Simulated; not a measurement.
# BiBrO (P4/nmm): the host for defect calculations, part 2 of 3

Aim: the runs on the perfect crystal BiBrO (P4/nmm) that a defect calculation needs first.

Plane-wave PAW DFT, LDA; relaxation of the host's cell and atoms (the session's first sound run).

So far: The starting structure; Host cell relaxation; Primitive cell on a dense mesh; Self-consistent run.

## 5. Defect free supercell relaxed from its symmetric sites

This cell, the one that will hold the defects, is built from the relaxed host. Its coarser k-points can move the atoms a little, so it is relaxed from the symmetric sites, as the reference for the test of stability.

This step: plane-wave PAW DFT, LDA; relaxation of the defect-free supercell from its symmetric sites.

File pristine.symmetric/input.yaml:

```yaml
crystal:
  lattice:
    - [7.7648960462, 7.7648960462, 0.0]
    - [-7.7648960462, 7.7648960462, 0.0]
    - [0.0, 0.0, 7.894239163]
  atoms:
    - { symbol: Bi, position: [0.125, 0.125, 0.8425634411] }
    - { symbol: Bi, position: [0.375, 0.375, 0.8425634411] }
    - { symbol: Bi, position: [0.125, 0.375, 0.1574365589] }
    - { symbol: Bi, position: [0.375, 0.125, 0.1574365589] }
    - { symbol: Br, position: [0.125, 0.375, 0.6519143899] }
    - { symbol: Br, position: [0.375, 0.125, 0.6519143899] }
    - { symbol: Br, position: [0.125, 0.125, 0.3480856101] }
    - { symbol: Br, position: [0.375, 0.375, 0.3480856101] }
    - { symbol: O, position: [0.0, 0.0, 0.0] }
    - { symbol: O, position: [0.25, 0.25, 0.0] }
    - { symbol: O, position: [0.0, 0.25, 0.0] }
    - { symbol: O, position: [0.25, 0.0, 0.0] }
    - { symbol: Bi, position: [0.125, 0.625, 0.8425634411] }
    - { symbol: Bi, position: [0.375, 0.875, 0.8425634411] }
    - { symbol: Bi, position: [0.125, 0.875, 0.1574365589] }
    - { symbol: Bi, position: [0.375, 0.625, 0.1574365589] }
    - { symbol: Br, position: [0.125, 0.875, 0.6519143899] }
    - { symbol: Br, position: [0.375, 0.625, 0.6519143899] }
    - { symbol: Br, position: [0.125, 0.625, 0.3480856101] }
    - { symbol: Br, position: [0.375, 0.875, 0.3480856101] }
    - { symbol: O, position: [0.0, 0.5, 0.0] }
    - { symbol: O, position: [0.25, 0.75, 0.0] }
    - { symbol: O, position: [0.0, 0.75, 0.0] }
    - { symbol: O, position: [0.25, 0.5, 0.0] }
    - { symbol: Bi, position: [0.625, 0.125, 0.8425634411] }
    - { symbol: Bi, position: [0.875, 0.375, 0.8425634411] }
    - { symbol: Bi, position: [0.625, 0.375, 0.1574365589] }
    - { symbol: Bi, position: [0.875, 0.125, 0.1574365589] }
    - { symbol: Br, position: [0.625, 0.375, 0.6519143899] }
    - { symbol: Br, position: [0.875, 0.125, 0.6519143899] }
    - { symbol: Br, position: [0.625, 0.125, 0.3480856101] }
    - { symbol: Br, position: [0.875, 0.375, 0.3480856101] }
    - { symbol: O, position: [0.5, 0.0, 0.0] }
    - { symbol: O, position: [0.75, 0.25, 0.0] }
    - { symbol: O, position: [0.5, 0.25, 0.0] }
    - { symbol: O, position: [0.75, 0.0, 0.0] }
    - { symbol: Bi, position: [0.625, 0.625, 0.8425634411] }
    - { symbol: Bi, position: [0.875, 0.875, 0.8425634411] }
    - { symbol: Bi, position: [0.625, 0.875, 0.1574365589] }
    - { symbol: Bi, position: [0.875, 0.625, 0.1574365589] }
    - { symbol: Br, position: [0.625, 0.875, 0.6519143899] }
    - { symbol: Br, position: [0.875, 0.625, 0.6519143899] }
    - { symbol: Br, position: [0.625, 0.625, 0.3480856101] }
    - { symbol: Br, position: [0.875, 0.875, 0.3480856101] }
    - { symbol: O, position: [0.5, 0.5, 0.0] }
    - { symbol: O, position: [0.75, 0.75, 0.0] }
    - { symbol: O, position: [0.5, 0.75, 0.0] }
    - { symbol: O, position: [0.75, 0.5, 0.0] }
basis:
  ecutwfc: 420
  xc_grid: 2
hamiltonian:
  xc: lda
kpoints:
  mp_grid: { grid: [1, 1, 1] }
scf:
  occupations: { method: fermi_dirac, width: 0.01 }
  max_iter: 80
output:
  forces: true
relax:
  f_tol: 0.01
  max_steps: 60
  escape_saddle: false
checkpoint:
  write: "../pristine.symmetric.run"
  compress: false
  write_wavefunctions: false
  write_every: 100000
```

The run is started by

```
> dft run input.yaml --threads 4 --pin off --max-ram 7536MiB --backend cpu --events-out ev --progress --plain --runs-dir out
```

Numbers of over 12 decimals in the logs are rounded to 6 here.

Output:

```text
[...]
Crystal: 48 atoms, lattice volume = 951.944 Å³
Basis set: ecut = 420 eV, 18555 PW (Γ), exchange–correlation on 150×150×108 points (8 copies of the dense FFT grid, shifted against one another)
Bands: 272, of which v1, the nominal top of the filled ones, is band 224 counted from 1 (223 counted from 0)
Symmetry: 128 space group operations
[...]
k-points: 1
[...]
SCF iter   1: F=—  HF=-245373.924413 eV  |F-HF|=—  |Δ(HF+E_count)|=         —  Δρ=9.10e-3  dr2=6.30e-1  ethr=1.77e-3  ⟨swp⟩=7.0  Hψ=1231  notcnv=0
[...]
SCF iter   6: F=-245373.754648 eV  HF=-245373.754648 eV  |F-HF|=1.85e-7  |Δ(HF+E_count)|=   1.48e-6  Δρ=4.72e-6  dr2=3.46e-7  ethr=5.58e-10  ⟨swp⟩=5.0  Hψ=981  notcnv=0
SCF 1 converged in 6 iterations: F = -245373.754648 eV  dr2 = 3.46e-7
[...]
relax step   1: F+E_penalty+E_count = -245373.75464813 eV  Δ(F+E_penalty+E_count) = +0.000e0 eV  max|allowed force component| = 1.959e-1 eV/Å  Δτ_max = 0.0000 Å  (6 SCF iters, dr2 threshold 2.50e-6 eV, accepted)
[...]
relax step   2: F+E_penalty+E_count = -245373.76038671 eV  Δ(F+E_penalty+E_count) = -5.739e-3 eV  max|allowed force component| = 2.552e-1 eV/Å  Δτ_max = 0.0404 Å  (6 SCF iters, dr2 threshold 2.40e-6 eV, accepted)
relax step   3: F+E_penalty+E_count = -245373.79352346 eV  Δ(F+E_penalty+E_count) = -3.314e-2 eV  max|allowed force component| = 9.917e-3 eV/Å  Δτ_max = 0.0152 Å  (6 SCF iters, dr2 threshold 4.07e-6 eV, accepted)
[...]
SCF iter   6: F=-245373.793523 eV  HF=-245373.793523 eV  |F-HF|=1.16e-10  |Δ(HF+E_count)|=  5.82e-11  Δρ=8.02e-10  dr2=2.58e-15  ethr=1.00e-12  ⟨swp⟩=2.0  Hψ=509  notcnv=0
SCF 4 converged in 6 iterations: F = -245373.793523 eV  dr2 = 2.58e-15
relax step   4: F+E_penalty+E_count = -245373.79352346 eV  Δ(F+E_penalty+E_count) = -1.164e-9 eV  max|allowed force component| = 9.897e-3 eV/Å  Δτ_max = 0.0000 Å  (6 SCF iters, accepted)
SCF converged after 6 iterations
Free energy (F): -245373.793523 eV
[...]
Internal energy: -245373.793523 eV  (E = F + TS)
E sigma→0 (E₀):  -245373.793523 eV
Fermi energy:    9.040724 eV
[...]
--- Forces (eV/Å), atoms counted from 1 ---
  atom   1  Bi    -0.00000000    -0.00000000    -0.00989714
  atom   2  Bi    -0.00000000     0.00000000    -0.00989714
  atom   3  Bi    -0.00000000     0.00000000     0.00989714
  atom   4  Bi    -0.00000000     0.00000000     0.00989714
  atom   5  Br    -0.00000000     0.00000000    -0.00302446
  atom   6  Br     0.00000000    -0.00000000    -0.00302446
  atom   7  Br    -0.00000000     0.00000000     0.00302446
  atom   8  Br    -0.00000000     0.00000000     0.00302446
  atom   9  O     -0.00000000    -0.00000000     0.00000000
  atom  10  O     -0.00000000     0.00000000    -0.00000000
  atom  11  O     -0.00000000    -0.00000000     0.00000000
  atom  12  O     -0.00000000    -0.00000000     0.00000000
  atom  13  Bi    -0.00000000    -0.00000000    -0.00989714
  atom  14  Bi    -0.00000000     0.00000000    -0.00989714
  atom  15  Bi     0.00000000     0.00000000     0.00989714
  atom  16  Bi    -0.00000000     0.00000000     0.00989714
  atom  17  Br     0.00000000    -0.00000000    -0.00302446
  atom  18  Br    -0.00000000    -0.00000000    -0.00302446
  atom  19  Br    -0.00000000     0.00000000     0.00302446
  atom  20  Br    -0.00000000     0.00000000     0.00302446
  atom  21  O     -0.00000000    -0.00000000     0.00000000
  atom  22  O     -0.00000000     0.00000000    -0.00000000
  atom  23  O     -0.00000000     0.00000000    -0.00000000
  atom  24  O     -0.00000000     0.00000000     0.00000000
  atom  25  Bi    -0.00000000    -0.00000000    -0.00989714
  atom  26  Bi    -0.00000000     0.00000000    -0.00989714
  atom  27  Bi    -0.00000000    -0.00000000     0.00989714
  atom  28  Bi    -0.00000000     0.00000000     0.00989714
  atom  29  Br     0.00000000     0.00000000    -0.00302446
  atom  30  Br    -0.00000000     0.00000000    -0.00302446
  atom  31  Br    -0.00000000     0.00000000     0.00302446
  atom  32  Br    -0.00000000     0.00000000     0.00302446
  atom  33  O     -0.00000000     0.00000000    -0.00000000
  atom  34  O     -0.00000000    -0.00000000     0.00000000
  atom  35  O     -0.00000000     0.00000000    -0.00000000
  atom  36  O     -0.00000000    -0.00000000    -0.00000000
  atom  37  Bi    -0.00000000    -0.00000000    -0.00989714
  atom  38  Bi    -0.00000000     0.00000000    -0.00989714
  atom  39  Bi    -0.00000000     0.00000000     0.00989714
  atom  40  Bi    -0.00000000     0.00000000     0.00989714
  atom  41  Br     0.00000000     0.00000000    -0.00302446
  atom  42  Br     0.00000000     0.00000000    -0.00302446
  atom  43  Br     0.00000000     0.00000000     0.00302446
  atom  44  Br     0.00000000     0.00000000     0.00302446
  atom  45  O     -0.00000000     0.00000000    -0.00000000
  atom  46  O     -0.00000000    -0.00000000     0.00000000
  atom  47  O     -0.00000000     0.00000000     0.00000000
  atom  48  O     -0.00000000    -0.00000000     0.00000000
  max |Σ_I F_I| component: 1.30e-17 eV/Å
--- Relaxed structure (4 steps of the walk, 4 accepted, 0 SCFs on fresh bases) ---
  F+E_penalty+E_count = -245373.79352346 eV   max|allowed force component| = 9.897e-3 eV/Å
  atoms:
    - { symbol: Bi, position: [0.125, 0.125, 0.843465] }
    - { symbol: Bi, position: [0.375, 0.375, 0.843465] }
    - { symbol: Bi, position: [0.125, 0.375, 0.156535] }
    - { symbol: Bi, position: [0.375, 0.125, 0.156535] }
    - { symbol: Br, position: [0.125, 0.375, 0.648725] }
    - { symbol: Br, position: [0.375, 0.125, 0.648725] }
    - { symbol: Br, position: [0.125, 0.125, 0.351275] }
    - { symbol: Br, position: [0.375, 0.375, 0.351275] }
    - { symbol: O, position: [0, 0, 0] }
    - { symbol: O, position: [0.25, 0.25, 0] }
    - { symbol: O, position: [0.0, 0.25, 0] }
    - { symbol: O, position: [0.25, 0.0, 0] }
    - { symbol: Bi, position: [0.125000, 0.625, 0.843465] }
    - { symbol: Bi, position: [0.375, 0.875, 0.843465] }
    - { symbol: Bi, position: [0.125, 0.875, 0.156535] }
    - { symbol: Bi, position: [0.375000, 0.625000, 0.156535] }
    - { symbol: Br, position: [0.125, 0.875, 0.648725] }
    - { symbol: Br, position: [0.375000, 0.625000, 0.648725] }
    - { symbol: Br, position: [0.125000, 0.625, 0.351275] }
    - { symbol: Br, position: [0.375, 0.875, 0.351275] }
    - { symbol: O, position: [0.0, 0.5, 0] }
    - { symbol: O, position: [0.25, 0.75, 0] }
    - { symbol: O, position: [0.0, 0.75, 0] }
    - { symbol: O, position: [0.25, 0.5, 0] }
    - { symbol: Bi, position: [0.625, 0.125000, 0.843465] }
    - { symbol: Bi, position: [0.875, 0.375, 0.843465] }
    - { symbol: Bi, position: [0.625000, 0.375000, 0.156535] }
    - { symbol: Bi, position: [0.875, 0.125, 0.156535] }
    - { symbol: Br, position: [0.625000, 0.375000, 0.648725] }
    - { symbol: Br, position: [0.875, 0.125, 0.648725] }
    - { symbol: Br, position: [0.625, 0.125000, 0.351275] }
    - { symbol: Br, position: [0.875, 0.375, 0.351275] }
    - { symbol: O, position: [0.5, 0.0, 0] }
    - { symbol: O, position: [0.75, 0.25, 0] }
    - { symbol: O, position: [0.5, 0.25, 0] }
    - { symbol: O, position: [0.75, 0.0, 0] }
    - { symbol: Bi, position: [0.625, 0.625, 0.843465] }
    - { symbol: Bi, position: [0.875, 0.875, 0.843465] }
    - { symbol: Bi, position: [0.625, 0.875, 0.156535] }
    - { symbol: Bi, position: [0.875, 0.625, 0.156535] }
    - { symbol: Br, position: [0.625, 0.875, 0.648725] }
    - { symbol: Br, position: [0.875, 0.625, 0.648725] }
    - { symbol: Br, position: [0.625, 0.625, 0.351275] }
    - { symbol: Br, position: [0.875, 0.875, 0.351275] }
    - { symbol: O, position: [0.5, 0.5, 0] }
    - { symbol: O, position: [0.75, 0.75, 0] }
    - { symbol: O, position: [0.5, 0.75, 0] }
    - { symbol: O, position: [0.75, 0.5, 0] }
```

Elapsed: 7.6 s, on 4 threads of Intel Xeon 6975P-C (Granite Rapids), shared host; peak memory 1.2 GiB.

Step by step:

```csv
step,energy less that of the first step (eV),largest force component (eV/Å)
1,0.0000,0.1959
2,-0.0057,0.2552
3,-0.0389,0.0099
4,-0.0389,0.0099
```

Forces are held to the 128 operations that the run works with; a distortion that breaks them can't arise in this run.

The atoms that moved most (Å):

```csv
atom,dx,dy,dz,length
Br7,0.000,0.000,0.025,0.025
Br8,0.000,0.000,0.025,0.025
Br19,0.000,0.000,0.025,0.025
Br20,0.000,0.000,0.025,0.025
Br31,0.000,0.000,0.025,0.025
Br32,0.000,0.000,0.025,0.025
Br44,0.000,0.000,0.025,0.025
Br43,0.000,0.000,0.025,0.025
```

The relaxation ends 0.8 meV an atom lower, with a largest force component of 0.0099 eV/Å.

(Part 2 of 3 ends here.)

[Logs are printed without paths, hosts, clocks, repeated set-up lines and the standing remarks that a program may print on its own settings, such as how far it seeks lower states.]

[Hosts, paths, dates, database ids (printed as entryN), source tags and the programs' standing remarks are cut or masked in the printed files.]

[Runs of the host that timed out are not shown.]

[For some hosts the program warned that the k-mesh of the response run may be too coarse for force constants and the static dielectric constant; such warnings are not always shown.]

[The program warned that the k-mesh of a response run behind this text may be too coarse: force constants, and the static dielectric constant and all else formed from them, are not shown converged.]
